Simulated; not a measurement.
## Be2C (Fm-3m): refractive index against wavelength

The refractive index of Be2C (Fm-3m) below the direct gap (4.14 eV on the mesh) is read from one computed spectrum, n = √(Re ε).

Cell: a, b, c = 3.062, 3.062, 3.062 Å (primitive vectors), 3 atoms.

Method: PBE, independent particles, k-mesh 10×10×10 with interpolation inside its cells, Gaussian parameter 0.15 eV.

Launch of the response step: `dft run input.yaml --threads 4 --pin off --max-ram 8192MiB --backend cpu --events-out ev --progress --plain --runs-dir out`. The run took 2 s, on 4 threads of Arm Neoverse V2 (shared host).

| wavelength (nm) | photon energy E (eV) | n |
| --- | --- | --- |
| 1310 | 0.946 | 2.7111 |
| 1064 | 1.165 | 2.7214 |
| 850 | 1.459 | 2.7388 |
| 700 | 1.771 | 2.7626 |
| 633 | 1.959 | 2.7796 |
| 532 | 2.331 | 2.8207 |
| 450 | 2.755 | ? |

In the single-oscillator model n² − 1 = E₀E_d/(E₀² − E²), so 1/(n² − 1) = E₀/E_d − E²/(E₀E_d) is linear in E².

Working, on the rows shown:

| x = E² (eV²) | y = 1/(n² − 1) |
| --- | --- |
| 0.895757 | 0.157479 |
| 1.35784 | 0.156103 |
| 2.12762 | 0.153822 |
| 3.13716 | 0.150785 |
| 3.83641 | 0.148673 |
| 5.43137 | 0.143754 |

Means: x̄ = 2.7977, ȳ = 0.15177. Σ(x − x̄)(y − ȳ) = -0.04314, Σ(x − x̄)² = 14.27. Slope = -0.04314 / 14.27 = -0.003023; intercept = ȳ − slope · x̄ = 0.16023. Turned back into n, the line misses the rows shown by at most 0.00047.

Q: Predict the last column of the withheld row from the fit.

A: At x = 7.5912 the line gives y = 0.13728, that is 2.8783. The run gave 2.8818, so the extrapolation is off by 0.0035, 2 % of the range in the table.

Refitted with all rows, the slope is -0.003069 and the intercept 0.16033. These give E₀ = √(intercept/−slope) = 7.23 eV and E_d = E₀/intercept = 45.1 eV; E₀ is 1.7 times the direct gap. The electronic limit at long wavelengths, without lattice vibrations, is n = √(1 + 1/intercept) = 2.690. The cell comes from an older database entry, whose edges can be off by a per cent or so. Excitons are left out and so are local fields; PBE gaps are as a rule too small.
